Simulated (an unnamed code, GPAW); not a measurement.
**ZrCl (model structure) sheet: optical absorption**

Wanted: the polarisability per area and the absorbance of a ZrCl (model structure) sheet. The structure is a model built here, which may or may not match a known phase. The cell is first relaxed with the unnamed code.

Main program and level: GPAW 26.7.0; DFT, PBE, plane-wave PAW (GPAW data sets), scalar-relativistic, RPA, optical limit.

### 1. Starting point

The cell holds 4 atoms: 2 Zr and 2 Cl. Cell: a = 3.265 Å, b = 3.265 Å, c = 35.786 Å, α = 90.0°, β = 90.0°, γ = 120.0°. All Br replaced by Cl in a single layer of ZrBr. Vacuum lies along c. The height across the vacuum is the one that the program set for its solve, not the one typed.

### 2. Relaxation

Spectra hang on bond lengths, so the cell is first brought to its minimum.

This step: DFT, PBE, plane-wave PAW, default files, scalar-relativistic, relaxation (unnamed code).

Input file input.yaml:

```yaml
crystal:
  lattice:
    - [3.264688604, 5.8e-09, 0.0]
    - [-1.632344307, 2.8273032636, 0.0]
    - [0.0, 0.0, 22.34130055]
  atoms:
    - { symbol: Zr, position: [0.0, 0.0, 0.55217765] }
    - { symbol: Zr, position: [0.3333333333, 0.6666666667, 0.44782235] }
    - { symbol: Cl, position: [0.0, 0.0, 0.36587472] }
    - { symbol: Cl, position: [0.3333333333, 0.6666666667, 0.63412528] }
  periodic: [true, true, false]
kpoints:
  mp_grid: { grid: [8, 8, 1] }
scf:
  occupations: { method: fermi_dirac, width: 0.05 }
hamiltonian:
  xc: pbe
output:
  forces: true
  stress: true
relax:
  f_tol: 0.02
  max_steps: 50
  cell: {}
```

On the command line:

```sh
$ dft run input.yaml --threads 1 --pin off --max-ram 4096MiB --backend cpu --events-out ev --progress --plain --runs-dir out
```

Numbers of over 12 decimals in the logs are rounded to 6 here.

Output:

```text
Warning: crystal.periodic: the lattice vector that does not repeat stood 0.000° off the slab's normal, 22.341 Å along it as the deck builds it. The run solves the slab on a vector along the normal, 35.786 Å long, with every atom where it was (on the deck's vector they left 16.35 Å outside them, and the widest stretch free of ions among them is 2.33 Å). A fractional position that the run reports is one of the run's ce [...]
crystal.periodic: the lattice vector that does not repeat stood 0.000° off the slab's normal, 22.341 Å along it as the deck builds it. The run solves the slab on a vector along the normal, 35.786 Å long, with every atom where it was (on the deck's vector they left 16.35 Å outside them, and the widest stretch free of ions among them is 2.33 Å). A fractional position that the run reports is one of the run's cell, which [...]
Engine: dft, aarch64-unknown-linux-gnu
Pseudopotentials: kind: paw
Pseudopotential: Zr, paw, valence charge 12, recommended cutoff 420 eV (normal), Zr.paw
Pseudopotential: Cl, paw, valence charge 7, recommended cutoff 420 eV (normal), Cl.paw
Functional definition: PBE
  parameter kappa = 0.804
  parameter beta = 0.066725
  exchange = pbe_x(kappa = kappa, mu = beta*pi^2/3)
  correlation = pbe_c(beta = beta)
Crystal: 4 atoms, lattice volume = 330.315 Å³
Basis set: ecut = 420 eV, 6587 PW (Γ), exchange–correlation on 48×48×480 points (8 copies of the dense FFT grid, shifted against one another)
Bands: 23, of which v1, the nominal top of the filled ones, is band 19 counted from 1 (18 counted from 0)
Symmetry: 12 space group operations
Space group: P-3m1 (ITA 164), of the structure as read, at distance tolerance 6.9e-5 Å
k-points: 10 of 64
Non-local potential: Zr, projectors of the file, l = 0: 3, l = 1: 2, l = 2: 2, l = 3: 2
Non-local potential: Cl, projectors of the file, l = 0: 2, l = 1: 2, l = 2: 2
PAW form: soft (Blöchl's): semilocal exchange-correlation on the pseudo side does not see the compensation charge
PAW one-centre angular grid: Zr, 590 points (default); XC on 64 Gauss nodes
PAW one-centre angular grid: Cl, 110 points (default); XC on 64 Gauss nodes
Initial density: superposition of atomic densities (neutral atoms: chi_scale 0, normalization atom), corrected by the library's trained network
Initial wavefunctions: pseudopotential atomic-orbital guess
Functional: x = pbe(κ = 0.804, μ = 0.219515), c = pbe(β = 0.066725)
SCF iter   1: F=—  HF=-10531.440266 eV  |F-HF|=—  |Δ(HF+E_count)|=         —  Δρ=2.06e-3  dr2=3.19e-2  ethr=1.77e-3  ⟨swp⟩=10.5  Hψ=1638  notcnv=0
preconditioner: auto → LDOS  [metal: Δε(μ)=0.082 eV  Ē_g=7.993 eV  σ=0.050 eV  W_gap=0.39  n_scr=20 (ndim 8)  ℏωp=9.6 eV  f_vac=0.734  D(μ)=2.03/eV (n_scr^D=12)  β→1.0]
SCF iter   2: F=—  HF=-10531.451785 eV  |F-HF|=—  |Δ(HF+E_count)|=   1.15e-2  Δρ=1.67e-3  dr2=4.47e-2  ethr=8.40e-5  ⟨swp⟩=3.3  Hψ=588  notcnv=0
SCF iter   3: F=—  HF=-10531.444379 eV  |F-HF|=—  |Δ(HF+E_count)|=   7.41e-3  Δρ=6.11e-4  dr2=4.14e-3  ethr=8.40e-5  ⟨swp⟩=2.3  Hψ=378  notcnv=0
SCF iter   4: F=—  HF=-10531.443613 eV  |F-HF|=—  |Δ(HF+E_count)|=   7.66e-4  Δρ=1.22e-4  dr2=1.20e-4  ethr=1.09e-5  ⟨swp⟩=3.1  Hψ=398  notcnv=0
SCF iter   5: F=—  HF=-10531.443633 eV  |F-HF|=—  |Δ(HF+E_count)|=   2.00e-5  Δρ=4.00e-5  dr2=5.25e-6  ethr=3.16e-7  ⟨swp⟩=3.3  Hψ=512  notcnv=0
SCF iter   6: F=—  HF=-10531.443567 eV  |F-HF|=—  |Δ(HF+E_count)|=   6.60e-5  Δρ=1.22e-5  dr2=4.49e-7  ethr=1.38e-8  ⟨swp⟩=3.3  Hψ=491  notcnv=0
SCF iter   7: F=-10531.443568 eV  HF=-10531.443568 eV  |F-HF|=1.31e-7  |Δ(HF+E_count)|=   4.76e-7  Δρ=3.92e-6  dr2=3.72e-8  ethr=2.63e-10  ⟨swp⟩=7.4  Hψ=1227  notcnv=0
SCF 1 converged in 7 iterations: F = -10531.443568 eV  dr2 = 3.72e-8
  greatest PAW one-centre occupation: 0.996 electrons in one spin orbital (limit 2), on the Zr atom at site 1 (counted from 0), in its partial waves of l = 0
relax step   1: F+E_penalty+E_count = -10531.44356796 eV  Δ(F+E_penalty+E_count) = +0.000e0 eV  max|allowed force component| = 1.534e0 eV/Å  Δτ_max = 0.0000 Å  P = +6.073 N/m  Ω = 330.315 Å³  fix = [c, alpha, beta]  reactions: c +0.000 N/m  (7 SCF iters, dr2 threshold 1.00e-7 eV, accepted)
Crystal: 4 atoms, lattice volume = 340.106 Å³
Basis set: ecut = 420 eV, 6731 PW (Γ), exchange–correlation on 48×48×480 points (8 copies of the dense FFT grid, shifted against one another)
Initial density: handed on by an earlier stage of this run
Initial wavefunctions: those handed on with the density
iter 1 solved again at ethr=9.17e-4 eV; its pass at ethr=3.10e-3 eV (dr2=3.48e-1 eV) is discarded
SCF iter   1: F=—  HF=-10531.582537 eV  |F-HF|=—  |Δ(HF+E_count)|=         —  Δρ=7.15e-3  dr2=3.50e-1  ethr=9.17e-4  ⟨swp⟩=2.0  Hψ=1938  notcnv=0
preconditioner: auto → LDOS  [insulator: Δε(μ)=0.186 eV  Ē_g=8.287 eV  σ=0.050 eV  W_gap=0.57  n_scr=20 (ndim 8)  ℏωp=9.4 eV  f_vac=0.728  D(μ)=3.11/eV (n_scr^D=14)  ε∞_Penn≈2.3  β→1.0]
SCF iter   2: F=—  HF=-10531.523295 eV  |F-HF|=—  |Δ(HF+E_count)|=   5.92e-2  Δρ=2.76e-3  dr2=3.87e-2  ethr=9.17e-4  ⟨swp⟩=3.5  Hψ=473  notcnv=0
SCF iter   3: F=—  HF=-10531.524888 eV  |F-HF|=—  |Δ(HF+E_count)|=   1.59e-3  Δρ=1.18e-3  dr2=8.89e-3  ethr=1.02e-4  ⟨swp⟩=3.0  Hψ=624  notcnv=0
SCF iter   4: F=—  HF=-10531.523404 eV  |F-HF|=—  |Δ(HF+E_count)|=   1.48e-3  Δρ=3.25e-4  dr2=9.06e-4  ethr=2.34e-5  ⟨swp⟩=3.0  Hψ=440  notcnv=0
SCF iter   5: F=—  HF=-10531.523405 eV  |F-HF|=—  |Δ(HF+E_count)|=   1.20e-6  Δρ=1.56e-4  dr2=2.01e-4  ethr=2.38e-6  ⟨swp⟩=3.2  Hψ=500  notcnv=0
SCF iter   6: F=—  HF=-10531.523322 eV  |F-HF|=—  |Δ(HF+E_count)|=   8.30e-5  Δρ=4.78e-5  dr2=6.01e-6  ethr=5.30e-7  ⟨swp⟩=2.5  Hψ=361  notcnv=0
SCF iter   7: F=-10531.523336 eV  HF=-10531.523335 eV  |F-HF|=1.03e-6  |Δ(HF+E_count)|=   1.28e-5  Δρ=1.16e-5  dr2=3.02e-7  ethr=1.05e-9  ⟨swp⟩=5.5  Hψ=1428  notcnv=0
SCF 2 converged in 7 iterations: F = -10531.523336 eV  dr2 = 3.02e-7
relax step   2: F+E_penalty+E_count = -10531.52333570 eV  Δ(F+E_penalty+E_count) = -7.977e-2 eV  max|allowed force component| = 1.373e0 eV/Å  Δτ_max = 0.1945 Å  P = +2.095 N/m  Ω = 340.106 Å³  energy of the carried Pulay correction = -2.303e-4 eV  fix = [c, alpha, beta]  reactions: c +0.000 N/m  (7 SCF iters, dr2 threshold 4.00e-7 eV, accepted)
Crystal: 4 atoms, lattice volume = 345.292 Å³
Basis set: ecut = 420 eV, 6815 PW (Γ), exchange–correlation on 48×48×480 points (8 copies of the dense FFT grid, shifted against one another)
iter 1 solved again at ethr=3.01e-4 eV; its pass at ethr=3.10e-3 eV (dr2=1.14e-1 eV) is discarded
SCF iter   1: F=—  HF=-10531.689470 eV  |F-HF|=—  |Δ(HF+E_count)|=         —  Δρ=4.16e-3  dr2=1.13e-1  ethr=3.01e-4  ⟨swp⟩=2.3  Hψ=1833  notcnv=0
preconditioner: auto → LDOS  [metal: Δε(μ)=0.069 eV  Ē_g=7.848 eV  σ=0.050 eV  W_gap=0.33  n_scr=20 (ndim 8)  ℏωp=9.4 eV  f_vac=0.731  D(μ)=2.65/eV (n_scr^D=12)  β→1.0]
SCF iter   2: F=—  HF=-10531.677176 eV  |F-HF|=—  |Δ(HF+E_count)|=   1.23e-2  Δρ=2.84e-3  dr2=7.81e-2  ethr=2.99e-4  ⟨swp⟩=3.5  Hψ=452  notcnv=0
SCF iter   3: F=—  HF=-10531.662477 eV  |F-HF|=—  |Δ(HF+E_count)|=   1.47e-2  Δρ=1.10e-3  dr2=1.04e-2  ethr=2.06e-4  ⟨swp⟩=3.1  Hψ=495  notcnv=0
SCF iter   4: F=—  HF=-10531.660706 eV  |F-HF|=—  |Δ(HF+E_count)|=   1.77e-3  Δρ=3.39e-4  dr2=6.37e-4  ethr=2.74e-5  ⟨swp⟩=2.7  Hψ=384  notcnv=0
SCF iter   5: F=—  HF=-10531.660703 eV  |F-HF|=—  |Δ(HF+E_count)|=   2.42e-6  Δρ=9.75e-5  dr2=3.53e-5  ethr=1.68e-6  ⟨swp⟩=3.4  Hψ=489  notcnv=0
SCF iter   6: F=—  HF=-10531.660604 eV  |F-HF|=—  |Δ(HF+E_count)|=   9.93e-5  Δρ=2.90e-5  dr2=1.78e-6  ethr=9.28e-8  ⟨swp⟩=3.4  Hψ=520  notcnv=0
SCF iter   7: F=-10531.660611 eV  HF=-10531.660610 eV  |F-HF|=6.00e-7  |Δ(HF+E_count)|=   6.03e-6  Δρ=7.50e-6  dr2=1.47e-7  ethr=1.05e-9  ⟨swp⟩=7.0  Hψ=1156  notcnv=0
SCF 3 converged in 7 iterations: F = -10531.660611 eV  dr2 = 1.47e-7
relax step   3: F+E_penalty+E_count = -10531.66061053 eV  Δ(F+E_penalty+E_count) = -1.373e-1 eV  max|allowed force component| = 1.806e-1 eV/Å  Δτ_max = 0.1058 Å  P = +0.438 N/m  Ω = 345.292 Å³  energy of the carried Pulay correction = -3.495e-4 eV  fix = [c, alpha, beta]  reactions: c +0.000 N/m  (7 SCF iters, dr2 threshold 4.00e-7 eV, accepted)
[...]
relax step   4: F+E_penalty+E_count = -10531.66469162 eV  Δ(F+E_penalty+E_count) = -4.081e-3 eV  max|allowed force component| = 1.975e-2 eV/Å  Δτ_max = 0.0255 Å  P = -0.155 N/m  Ω = 349.056 Å³  energy of the carried Pulay correction = -4.349e-4 eV  fix = [c, alpha, beta]  reactions: c -0.000 N/m  (5 SCF iters, dr2 threshold 4.00e-7 eV, accepted)
[...]
relax step   5: F+E_penalty+E_count = -10531.66493257 eV  Δ(F+E_penalty+E_count) = -2.410e-4 eV  max|allowed force component| = 8.020e-3 eV/Å  Δτ_max = 0.0062 Å  P = -0.008 N/m  Ω = 348.138 Å³  energy of the carried Pulay correction = -4.142e-4 eV  fix = [c, alpha, beta]  reactions: c -0.000 N/m  (6 SCF iters, dr2 threshold 2.34e-8 eV, accepted)
Initial wavefunctions: pseudopotential atomic-orbital guess (no wavefunctions were taken with the density)
iter 1 solved again at ethr=1.50e-7 eV; its pass at ethr=3.10e-3 eV (dr2=5.72e-5 eV) is discarded
SCF iter   1: F=—  HF=-10531.665415 eV  |F-HF|=—  |Δ(HF+E_count)|=         —  Δρ=3.11e-5  dr2=3.21e-7  ethr=1.50e-7  ⟨swp⟩=6.5  Hψ=2660  notcnv=0
preconditioner: auto → LDOS  [metal: Δε(μ)=0.059 eV  Ē_g=7.886 eV  σ=0.050 eV  W_gap=0.28  n_scr=20 (ndim 8)  ℏωp=9.3 eV  f_vac=0.731  D(μ)=2.85/eV (n_scr^D=12)  β→1.0]
SCF iter   2: F=—  HF=-10531.665405 eV  |F-HF|=—  |Δ(HF+E_count)|=   9.47e-6  Δρ=2.55e-6  dr2=1.57e-8  ethr=8.44e-10  ⟨swp⟩=3.9  Hψ=626  notcnv=0
SCF iter   3: F=—  HF=-10531.665405 eV  |F-HF|=—  |Δ(HF+E_count)|=   1.48e-8  Δρ=1.03e-6  dr2=9.22e-9  ethr=4.12e-11  ⟨swp⟩=3.1  Hψ=536  notcnv=0
SCF iter   4: F=—  HF=-10531.665405 eV  |F-HF|=—  |Δ(HF+E_count)|=   2.52e-8  Δρ=3.52e-7  dr2=4.01e-10  ethr=2.43e-11  ⟨swp⟩=3.1  Hψ=401  notcnv=0
SCF iter   5: F=—  HF=-10531.665405 eV  |F-HF|=—  |Δ(HF+E_count)|=   1.10e-9  Δρ=6.95e-8  dr2=2.12e-11  ethr=1.05e-12  ⟨swp⟩=3.2  Hψ=527  notcnv=0
SCF iter   6: F=-10531.665405 eV  HF=-10531.665405 eV  |F-HF|=4.00e-10  |Δ(HF+E_count)|=  7.28e-10  Δρ=3.65e-8  dr2=4.20e-12  ethr=1.00e-12  ⟨swp⟩=9.5  Hψ=1433  notcnv=0
SCF 6 converged in 6 iterations: F = -10531.665405 eV  dr2 = 4.20e-12
relax step   6: F+E_penalty+E_count = -10531.66540520 eV  Δ(F+E_penalty+E_count) = -4.726e-4 eV  max|allowed force component| = 7.807e-3 eV/Å  Δτ_max = 0.0000 Å  P = -0.004 N/m  Ω = 348.138 Å³  fix = [c, alpha, beta]  reactions: c -0.000 N/m  stress off target by 4.32e-3 N/m on what of the cell is left free  SCF on the basis re-selected at this cell (its energy is not comparable with the rows above)  (6 SCF iters)
basis re-selected at this cell: Δ(F+E_penalty+E_count) = -4.726e-4 eV, ΔP = +0.004 N/m vs the last step (what re-selecting the basis moved, of the pressure what is left beyond the Pulay correction that the steps carried, after the strain that the cell walked since its last selection, with what the two solves' SCF thresholds leave and, on support functions, any second-order correction that the steps lacked; it is no m [...]
SCF converged after 6 iterations
Free energy (F): -10531.665405 eV
Harris-Foulkes:  -10531.665405 eV  (|F-HF|=4.00e-10)
Internal energy: -10531.643421 eV  (E = F + TS)
E sigma→0 (E₀):  -10531.654413 eV
Entropy (-TS):   -0.021984 eV (-5.496 meV/atom)
Fermi energy:    -4.462325 eV
--- Per-component energies (eV) ---
  E_band       = -828.721588
  E_kinetic    = 988.023269
  E_local      = -88342.356819  (includes V_loc(G=0)·N_el)
  E_nonlocal   = 216.515595
  E_hartree    = 43544.691460
  E_xc         = -537.776954
  E_vxc        = -626.255545  (∫ρ·V_xc dr)
  E_paw        = -7226.288451  (= ΣΔE_a)
  E_vpaw       = -154.031190  (= ΣTr[D̂ρ^β])
  E_aug_tail   = 0.000228  (compensation charges beyond the density's cutoff)
  E_ewald      = 40825.548251
  E_smearing   = -0.021984  (= −TS)
  E_closure    = 0.000000  (closes the sum)
  Σ components = -10531.665405   (vs F -10531.665405, Δ=0.00e0)
--- Forces (eV/Å), atoms counted from 1 ---
  atom   1  Zr    -0.00000000    -0.00000000    -0.00780717
  atom   2  Zr     0.00000000     0.00000000     0.00780717
  atom   3  Cl     0.00000000     0.00000000     0.00082079
  atom   4  Cl    -0.00000000    -0.00000000    -0.00082079
  max |Σ_I F_I| component: 9.25e-18 eV/Å
--- 2D stress c σ (N/m, compression-positive) ---
       -0.004319      -0.000000       0.000000
       -0.000000      -0.004319       0.000000
        0.000000       0.000000      -0.000000
  P = ½ c Tr σ = -0.0043 N/m
--- Relaxed structure (5 steps of the walk, 5 accepted, 1 SCFs on fresh bases) ---
  F+E_penalty+E_count = -10531.66540520 eV   max|allowed force component| = 7.807e-3 eV/Å   (the final SCF, on the basis selected at the relaxed cell)
  cell:  # Å, volume = 348.1377 Å³
    - [3.351605, 5.9408135910816226e-9, 0]
    - [-1.675803, 2.902575, 0]
    - [0, 0, 35.786133]
  atoms:
    - { symbol: Zr, position: [-2.6716151195233386e-17, -4.521986827770463e-17, 0.347287] }
    - { symbol: Zr, position: [0.333333, 0.666667, 0.277013] }
    - { symbol: Cl, position: [-2.8437500455258253e-17, -4.6941217537729486e-17, 0.226735] }
    - { symbol: Cl, position: [0.333333, 0.666667, 0.397566] }
```

The job ended after 23 s (1 thread of Arm Neoverse V2, shared host; peak memory 0.5 GiB).

With the open boundary the program solves in a cell lengthened to 35.8 Å along the normal; volumes below are of that cell.

Relaxation path:

```csv
step,energy less that of the first step (eV),largest force component (eV/Å),volume (Å³)
1,0.0000,1.5335,330.32
2,-0.0798,1.3734,340.11
3,-0.2170,0.1806,345.29
4,-0.2211,0.0198,349.06
5,-0.2214,0.0080,348.14
6*,-0.2218,0.0078,348.14
```

Relaxation steps marked * repeat the geometry before them on a plane-wave basis chosen anew for their cell, so energy and pressure can jump there.

Forces are held to the 12 operations that the run works with; a distortion that breaks them can't arise in this run.

```csv
cell as run,before,after,change
a (Å),3.265,3.352,+2.7 %
b (Å),3.265,3.352,+2.7 %
```

The atoms that moved most (Å, along periodic axes as changes of fractional coordinates times the final cell, across vacuum about the mean position):

```csv
atom,dx,dy,dz,length
Zr2,0.000,0.000,-0.092,0.092
Zr1,0.000,0.000,0.092,0.092
Cl4,0.000,0.000,0.060,0.060
Cl3,0.000,0.000,-0.060,0.060
```

The relaxed structure:

```cif
data_structure
_symmetry_space_group_name_H-M 'P 1'
_symmetry_Int_Tables_number 1
_cell_length_a 3.3516
_cell_length_b 3.3516
_cell_length_c 35.7861
_cell_angle_alpha 90.000
_cell_angle_beta 90.000
_cell_angle_gamma 120.000
_cell_volume 348.14
loop_
_atom_site_label
_atom_site_type_symbol
_atom_site_fract_x
_atom_site_fract_y
_atom_site_fract_z
_atom_site_occupancy
Zr1 Zr 0.00000 0.00000 0.34729 1
Zr2 Zr 0.33333 0.66667 0.27701 1
Cl3 Cl 0.00000 0.00000 0.22673 1
Cl4 Cl 0.33333 0.66667 0.39757 1
```

The relaxation ends with a largest force component of 0.0078 eV/Å.

[end of part 1 of 2]

[Machine, clock and banner lines and Python warnings are left out of the logs.]

[Logs are printed without paths, hosts, clocks, repeated set-up lines and the standing remarks that a program may print on its own settings, such as how far it seeks lower states.]

[Hosts, paths, dates, database ids (printed as entryN), source tags and the programs' standing remarks are cut or masked in the printed files.]
